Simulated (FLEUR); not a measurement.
# Magnetic state of CeMg from several starts, part 2 of 3

Does CeMg prefer parallel or opposed moments?

FLEUR MaX-R8.1; PBE with U = 6 eV on Ce f; all-electron FLAPW, Dirac cores, scalar-relativistic bands.

So far, largest spin moment in the muffin-tin sphere (μB): step 2 (start 1: ferro +) 1.04.

## Step 3: Run 2 (antiferro q=(0,1/2,1/2) +-)

Reversing part of the moments tests the sign of the couplings between them.

This order needs a doubled cell of 4 atoms. The mesh is halved along the doubled vector, so that both cells sample the same points. The k list default-1 (kpts.xml, not shown) is a Γ-centred 6×3×6 mesh.

Input file inp.xml:

```
<?xml version="1.0" encoding="UTF-8" standalone="no"?>
<fleurInput fleurInputVersion="0.39">
   <comment>
      CeMg
   </comment>
   <calculationSetup>
      <cutoffs Kmax="3.6" Gmax="10.8" GmaxXC="10.8" numbands="0"/>
      <scfLoop itmax="130" minDistance="0.0001" maxIterBroyd="15" imix="Anderson" alpha="0.05" precondParam="0.0" spinf="2.0" sdNocoIR="T"/>
      <coreElectrons ctail="T" frcor="F" kcrel="0" coretail_lmax="0"/>
      <xcFunctional name="pbe" relativisticCorrections="F"/>
      <magnetism jspins="2"/>
      <soc l_soc="F" theta="0.0" phi="0.0" spav="F"/>
      <expertModes spex="0" secvar="F"/>
      <geometryOptimization l_f="F" forcealpha="1.0" forcemix="BFGS" epsdisp="0.00001" epsforce="0.00001"/>
      <ldaU l_linMix="F" mixParam="0.05" spinf="1.0"/>
   </calculationSetup>
   <cell>
      <bzIntegration valenceElectrons="44.0" mode="hist" fermiSmearingEnergy="0.00183747">
         <kPointListSelection listName="default-1"/>
         <xi:include xmlns:xi="http://www.w3.org/2001/XInclude" href="kpts.xml"> </xi:include>
      </bzIntegration>
      <xi:include xmlns:xi="http://www.w3.org/2001/XInclude" href="sym.xml"> </xi:include>
      <bulkLattice scale="1.0">
         <bravaisMatrix>
            <row-1>    7.3661524336908002     0.0000000000000000     0.0000000000000000</row-1>
            <row-2>    0.0000000000000000    14.7323048673816004     0.0000000000000000</row-2>
            <row-3>    0.0000000000000000     7.3661524336908002     7.3661524336908002</row-3>
         </bravaisMatrix>
      </bulkLattice>
   </cell>
   <atomSpecies>
      <species name="Cerium (Ce1.000" element="Ce" atomicNumber="58">
         <mtSphere radius="2.8" gridPoints="925" logIncrement="0.014"/>
         <atomicCutoffs lmax="10" lnonsphr="8"/>
         <electronConfig flipSpins="F">
            <coreConfig>(1s1/2) (2s1/2) (2p1/2) (2p3/2) (3s1/2) (3p1/2) (3p3/2) (4s1/2) (3d3/2) (3d5/2) (4p1/2) (4p3/2) (4d3/2) (4d5/2)</coreConfig>
            <valenceConfig>(5s1/2) (5p1/2) (5p3/2) (6s1/2) (5d3/2) (5d5/2) (4f5/2) (4f7/2)</valenceConfig>
            <stateOccupation state="(5d3/2)" spinUp="0.2" spinDown="0.2"/>
            <stateOccupation state="(5d5/2)" spinUp="0.3" spinDown="0.3"/>
            <stateOccupation state="(4f5/2)" spinUp="0.4285714285714" spinDown="0.0"/>
            <stateOccupation state="(4f7/2)" spinUp="0.5714285714286" spinDown="0.0"/>
         </electronConfig>
         <energyParameters s="6" p="6" d="5" f="4"/>
         <ldaU l="3" U="6.0" J="0.0" l_amf="F"/>
         <lo type="SCLO" l="0" n="5" eDeriv="0"/>
         <lo type="SCLO" l="1" n="5" eDeriv="0"/>
      </species>
      <species name="Cerium (Ce-1.000" element="Ce" atomicNumber="58">
         <mtSphere radius="2.8" gridPoints="925" logIncrement="0.014"/>
         <atomicCutoffs lmax="10" lnonsphr="8"/>
         <electronConfig flipSpins="F">
            <coreConfig>(1s1/2) (2s1/2) (2p1/2) (2p3/2) (3s1/2) (3p1/2) (3p3/2) (4s1/2) (3d3/2) (3d5/2) (4p1/2) (4p3/2) (4d3/2) (4d5/2)</coreConfig>
            <valenceConfig>(5s1/2) (5p1/2) (5p3/2) (6s1/2) (5d3/2) (5d5/2) (4f5/2) (4f7/2)</valenceConfig>
            <stateOccupation state="(5d3/2)" spinUp="0.2" spinDown="0.2"/>
            <stateOccupation state="(5d5/2)" spinUp="0.3" spinDown="0.3"/>
            <stateOccupation state="(4f5/2)" spinUp="0.0" spinDown="0.4285714285714"/>
            <stateOccupation state="(4f7/2)" spinUp="0.0" spinDown="0.5714285714286"/>
         </electronConfig>
         <energyParameters s="6" p="6" d="5" f="4"/>
         <ldaU l="3" U="6.0" J="0.0" l_amf="F"/>
         <lo type="SCLO" l="0" n="5" eDeriv="0"/>
         <lo type="SCLO" l="1" n="5" eDeriv="0"/>
      </species>
      <species name="Magnesium (Mg)" element="Mg" atomicNumber="12">
         <mtSphere radius="2.8" gridPoints="925" logIncrement="0.013"/>
         <atomicCutoffs lmax="10" lnonsphr="8"/>
         <electronConfig flipSpins="F">
            <coreConfig>(1s1/2)</coreConfig>
            <valenceConfig>(2s1/2) (2p1/2) (2p3/2) (3s1/2)</valenceConfig>
         </electronConfig>
         <energyParameters s="3" p="3" d="3" f="4"/>
         <lo type="SCLO" l="0" n="2" eDeriv="0"/>
         <lo type="SCLO" l="1" n="2" eDeriv="0"/>
      </species>
   </atomSpecies>
   <atomGroups>
      <atomGroup species="Cerium (Ce1.000">
         <relPos label="                   1">1.000/2.000 .0000000000 1.000/2.000</relPos>
         <force calculate="T" relaxXYZ="TTT"/>
      </atomGroup>
      <atomGroup species="Cerium (Ce-1.000">
         <relPos label="                   2">1.000/2.000 1.000/2.000 1.000/2.000</relPos>
         <force calculate="T" relaxXYZ="TTT"/>
      </atomGroup>
      <atomGroup species="Magnesium (Mg)">
         <relPos label="                   3">.0000000000 .0000000000 .0000000000</relPos>
         <relPos label="                   4">.0000000000 1.000/2.000 .0000000000</relPos>
         <force calculate="T" relaxXYZ="TTT"/>
      </atomGroup>
   </atomGroups>
   <output dos="F" band="F" slice="F">
      <bandDOS minEnergy="-.5*Htr" maxEnergy="0.5*Htr" sigma="0.015" storeEVData="T"/>
      <plotting iplot="0" polar="F">
         <plot TwoD="T" vec1="  1.0  0.0  0.0" vec2="  0.0  1.0  0.0" vec3="  0.0  0.0  1.0" zero="  0.0  0.0  0.0" file="plot"/>
      </plotting>
      <moessbauerParams electricFieldGradient="F" isomerShift="F" coreHyperfine="F" valenceHyperfine="F"/>
   </output>
</fleurInput>
```

Input file crystal.txt:

```
CeMg
&input film=F cartesian=F /
3.89800000000  0.00000000000  0.00000000000
0.00000000000  7.79600000000  0.00000000000
0.00000000000  3.89800000000  3.89800000000
1.8897261246
1.0 1.0 1.0

4
58 0.50000000000  0.00000000000  0.50000000000 : 1.000
58 0.50000000000  0.50000000000  0.50000000000 : -1.000
12 0.00000000000  0.00000000000  0.00000000000
12 0.00000000000  0.50000000000  0.00000000000

&kpt div1=6 div2=3 div3=6 gamma=T /
```

Run with:

```
OMP_NUM_THREADS=1 inpgen -f crystal.txt > inpgen.log  # inp.xml is then edited as shown
OMP_NUM_THREADS=1 mpirun -n 4 fleur_MPI > fleur.log
```

What it wrote:

```text
[banner, memory and clock lines left out]
Welcome to FLEUR        (www.flapw.de)
      MaX-Release 8.1          (www.max-centre.eu)

 ========== k-point set info ==========
 Selected k-point list: default-1
 k-point list type: mesh
 6 x 3 x 6
 Number of k points: 32

 ------------Calculation Setup---------------------------
 Number of PE/node        :            4
 Number of OMP-threads    :            1
 k-points in parallel     :            4
 pe's per k-point         :            1
 No of k-point loops      :            8
 Eigenvalue solver        :       lapack
 Number of basis functions:          667
 Approximate size of matrices (H+S) per k-point:         0.007 GB
 Iteration:     1   Distance:      16.57113216 me/bohr^3
 Iteration:     2   Distance:      15.74602596 me/bohr^3
 Iteration:     3   Distance:       0.74733820 me/bohr^3
 Iteration:     4   Distance:       0.28972612 me/bohr^3
 Iteration:     5   Distance:       0.18434752 me/bohr^3
 Iteration:     6   Distance:       0.10911672 me/bohr^3
 Iteration:     7   Distance:       0.07045421 me/bohr^3
 Iteration:     8   Distance:       0.03481432 me/bohr^3
 Iteration:     9   Distance:       0.01669785 me/bohr^3
 Iteration:    10   Distance:       0.01512377 me/bohr^3
 Iteration:    11   Distance:       0.00659456 me/bohr^3
 Iteration:    12   Distance:       0.00289734 me/bohr^3
 Iteration:    13   Distance:       0.00268096 me/bohr^3
 Iteration:    14   Distance:       0.00069883 me/bohr^3
 Iteration:    15   Distance:       0.00058540 me/bohr^3
 Iteration:    16   Distance:       0.00057269 me/bohr^3
 Iteration:    17   Distance:       0.00021106 me/bohr^3
 Iteration:    18   Distance:       0.00013966 me/bohr^3
 Iteration:    19   Distance:       0.00007780 me/bohr^3

 ********************************************************************
 Run finished successfully
 Stop message:
   all done
 ********************************************************************

--- out.xml (last complete iteration) ---
<iteration numberForCurrentRun="   19" overallNumber="   19">
         [... left out ...]
         <bandgap value="0.0000001127" units="eV"/>
         <sumValenceSingleParticleEnergies value="-31.8964499557" units="Htr"/>
         <FermiEnergy value="0.2580039967" units="Htr"/>
         <valenceDensity>
            <mtCharges spin="1">
               <mtCharge atomType="1" total="5.3502811" s="1.0490207" p="2.8467919" d="0.4684170" f="0.9858451"/>
               <mtCharge atomType="2" total="4.3007065" s="1.0462690" p="2.8372613" d="0.4041027" f="0.0128620"/>
               <mtCharge atomType="3" total="4.6152777" s="1.3348662" p="3.2434147" d="0.0330547" f="0.0028682"/>
            </mtCharges>
            <mtCharges spin="2">
               <mtCharge atomType="1" total="4.3007066" s="1.0462690" p="2.8372614" d="0.4041029" f="0.0128620"/>
               <mtCharge atomType="2" total="5.3502810" s="1.0490207" p="2.8467919" d="0.4684169" f="0.9858451"/>
               <mtCharge atomType="3" total="4.6152777" s="1.3348662" p="3.2434147" d="0.0330547" f="0.0028682"/>
            </mtCharges>
            <spinDependentCharge spin="1" total="22.0000000" interstitial="3.1184570" mtSpheres="18.8815430"/>
            <spinDependentCharge spin="2" total="22.0000000" interstitial="3.1184570" mtSpheres="18.8815430"/>
            <totalCharge value="44.0000000000"/>
         </valenceDensity>
         [... left out ...]
         <magneticMomentsInMTSpheres units="muBohr">
            <globalMagMoment atomType="1" vec="0.00000   0.00000   1.04958"/>
            <localMagMoment atomType="1" vec="0.00000   0.00000   1.04958"/>
            <globalMagMoment atomType="2" vec="0.00000   0.00000  -1.04958"/>
            <localMagMoment atomType="2" vec="0.00000   0.00000  -1.04958"/>
            <globalMagMoment atomType="3" vec="0.00000   0.00000   0.00000"/>
            <localMagMoment atomType="3" vec="0.00000   0.00000   0.00000"/>
         </magneticMomentsInMTSpheres>
         [... left out ...]
         <totalEnergy value="   -18131.3763235666" units="Htr">
            <sumOfEigenvalues value="   -11158.7901779589">
               <coreElectrons value="-11126.8937280032"/>
               <valenceElectrons value="-31.8964499557"/>
            </sumOfEigenvalues>
            <densityCoulombPotentialIntegral value="-29991.3005847161"/>
            <densityEffectivePotentialIntegral value="-30583.1336330106"/>
            <chargeDenXCDenIntegral value="-453.5321087777"/>
            <FockExchangeEnergyValence value="0.0000000000"/>
            <FockExchangeEnergyCore value="0.0000000000"/>
         [... left out ...]
            <dftUCorrection value="-0.2086742126"/>
            <tkbTimesEntropy value="0.0015285909"/>
            <freeEnergy value="-18131.3778521575"/>
            <extrapolationTo0K value="-18131.3770878620"/>
         </totalEnergy>
         [... left out ...]
         <ldaUDensityMatrixConvergence>
            <distance spin="1" distance="0.000001"/>
            <distance spin="2" distance="0.000001"/>
         </ldaUDensityMatrixConvergence>
         <densityConvergence units="me/bohr^3">
            <chargeDensity spin="1" distance="0.0000452887"/>
            <chargeDensity spin="2" distance="0.0000442924"/>
            <overallChargeDensity distance="0.0000444223"/>
            <spinDensity distance="0.0000777973"/>
         </densityConvergence>
      </iteration>
```

It took 75 s on 4 MPI ranks of Intel Xeon Platinum 8488C (Sapphire Rapids), shared host; peak memory 0.46 GiB; 5 min of CPU time.

Spin moment in the muffin-tin sphere by atom:

```
atom  spin moment in the muffin-tin sphere (μB)
 Ce1                                       1.05
 Ce2                                      -1.05
 Mg3                                       0.00
 Mg4                                       0.00
```

This step gave:

* free energy: -493379.9259 eV
* program's band gap on this mesh (in a metal only a level spacing): 1.13e-7 eV
* magnetization: 0 μB
* final state: antiferromagnetic

It lies 1.46 meV a seeded atom under the first start, and its largest moment is 1.05 μB against 1.04 μB.

## Step 4: Run 3 (antiferro q=(0,0,1/2) +-)

Another pattern of signs weighs the neighbour shells otherwise.

The cell is doubled to 4 atoms to hold this order. The mesh is halved along the doubled vector, so that both cells sample the same points. The k list default-1 (kpts.xml, not shown) is a Γ-centred 6×6×3 mesh.

inp.xml: that of step 3 with these lines changed.

```diff
@@ -25,4 +25,4 @@
             <row-1>    7.3661524336908002     0.0000000000000000     0.0000000000000000</row-1>
-            <row-2>    0.0000000000000000    14.7323048673816004     0.0000000000000000</row-2>
-            <row-3>    0.0000000000000000     7.3661524336908002     7.3661524336908002</row-3>
+            <row-2>    0.0000000000000000     7.3661524336908002     0.0000000000000000</row-2>
+            <row-3>    0.0000000000000000     0.0000000000000000    14.7323048673816004</row-3>
          </bravaisMatrix>
@@ -77,3 +77,3 @@
       <atomGroup species="Cerium (Ce1.000">
-         <relPos label="                   1">1.000/2.000 .0000000000 1.000/2.000</relPos>
+         <relPos label="                   1">1.000/2.000 1.000/2.000 .0000000000</relPos>
          <force calculate="T" relaxXYZ="TTT"/>
@@ -85,4 +85,4 @@
       <atomGroup species="Magnesium (Mg)">
-         <relPos label="                   3">.0000000000 .0000000000 .0000000000</relPos>
-         <relPos label="                   4">.0000000000 1.000/2.000 .0000000000</relPos>
+         <relPos label="                   3">.0000000000 .0000000000 -1.000/4.000</relPos>
+         <relPos label="                   4">.0000000000 .0000000000 1.000/4.000</relPos>
          <force calculate="T" relaxXYZ="TTT"/>
```

Input file crystal.txt:

```
CeMg
&input film=F cartesian=F /
3.89800000000  0.00000000000  0.00000000000
0.00000000000  3.89800000000  0.00000000000
0.00000000000  0.00000000000  7.79600000000
1.8897261246
1.0 1.0 1.0

4
58 0.50000000000  0.50000000000  0.25000000000 : 1.000
58 0.50000000000  0.50000000000  0.75000000000 : -1.000
12 0.00000000000  0.00000000000  0.00000000000
12 0.00000000000  0.00000000000  0.50000000000

&kpt div1=6 div2=6 div3=3 gamma=T /
```

What it wrote:

```text
[banner, memory and clock lines left out]
Welcome to FLEUR        (www.flapw.de)
      MaX-Release 8.1          (www.max-centre.eu)

 ========== k-point set info ==========
 Selected k-point list: default-1
 k-point list type: mesh
 6 x 6 x 3
 Number of k points: 20

 [... set-up left out ...]
 Iteration:     1   Distance:      16.57286183 me/bohr^3
 Iteration:     2   Distance:      15.74763381 me/bohr^3
 Iteration:     3   Distance:       0.74729889 me/bohr^3
 Iteration:     4   Distance:       0.28599268 me/bohr^3
 Iteration:     5   Distance:       0.18474422 me/bohr^3
[...]
[... left out ...]
            <freeEnergy value="-18131.3777361961"/>
            <extrapolationTo0K value="-18131.3769691180"/>
         </totalEnergy>
         [... left out ...]
         <ldaUDensityMatrixConvergence>
            <distance spin="1" distance="0.000001"/>
            <distance spin="2" distance="0.000001"/>
         </ldaUDensityMatrixConvergence>
         <densityConvergence units="me/bohr^3">
            <chargeDensity spin="1" distance="0.0000415700"/>
            <chargeDensity spin="2" distance="0.0000535278"/>
            <overallChargeDensity distance="0.0000388249"/>
            <spinDensity distance="0.0000876311"/>
         </densityConvergence>
      </iteration>
```

Elapsed: 58 s, on 4 MPI ranks; peak memory 0.38 GiB; 3.9 min of CPU time.

Spin moment in the muffin-tin sphere by atom:

| atom | spin moment in the muffin-tin sphere (μB) |
| --- | --- |
| Ce1 | 1.06 |
| Ce2 | -1.06 |
| Mg3 | 0.00 |
| Mg4 | 0.00 |

Numbers from this step:

* free energy: -493379.9228 eV
* program's band gap on this mesh (in a metal only a level spacing): 6.06e-8 eV
* magnetization: 0 μB
* final state: antiferromagnetic

It lies 0.121 meV a seeded atom over the first start, and its largest moment is 1.06 μB against 1.04 μB.

## Step 5: The states side by side

Free energies are divided by the number of seeded atoms, so that cells of unlike size compare. Wavevectors q in the names are fractions of the primitive cell's reciprocal vectors.

Orders:

| start | final state | typed order kept | energy over the lowest (meV a seeded atom) | largest sphere moment (μB) | net moment (μB a primitive cell) | mesh matched | CPU time (s) |
| --- | --- | --- | --- | --- | --- | --- | --- |
| ferro + | ferromagnetic | yes | 1.457 | 1.044 | 1.162 | yes | 63.37 |
| antiferro q=(0,1/2,1/2) +- | antiferromagnetic | yes | 0 | 1.05 | 0 | yes | 299 |
| antiferro q=(0,0,1/2) +- | antiferromagnetic | yes | 1.578 | 1.056 | 0 | yes | 232.2 |

(Part 2 of 3 ends here.)

[Logs and program files are shortened in this print: banners, set-up blocks, solver, clock and traceback lines can be left out without a mark of their own.]

[Logs are printed without paths, hosts, clocks, repeated set-up lines and the standing remarks that a program may print on its own settings, such as how far it seeks lower states.]

[Hosts, paths, dates, database ids (printed as entryN), source tags and the programs' standing remarks are cut or masked in the printed files.]

[Where a cell is said to come from a database of computed structures, the database is the Materials Project.]
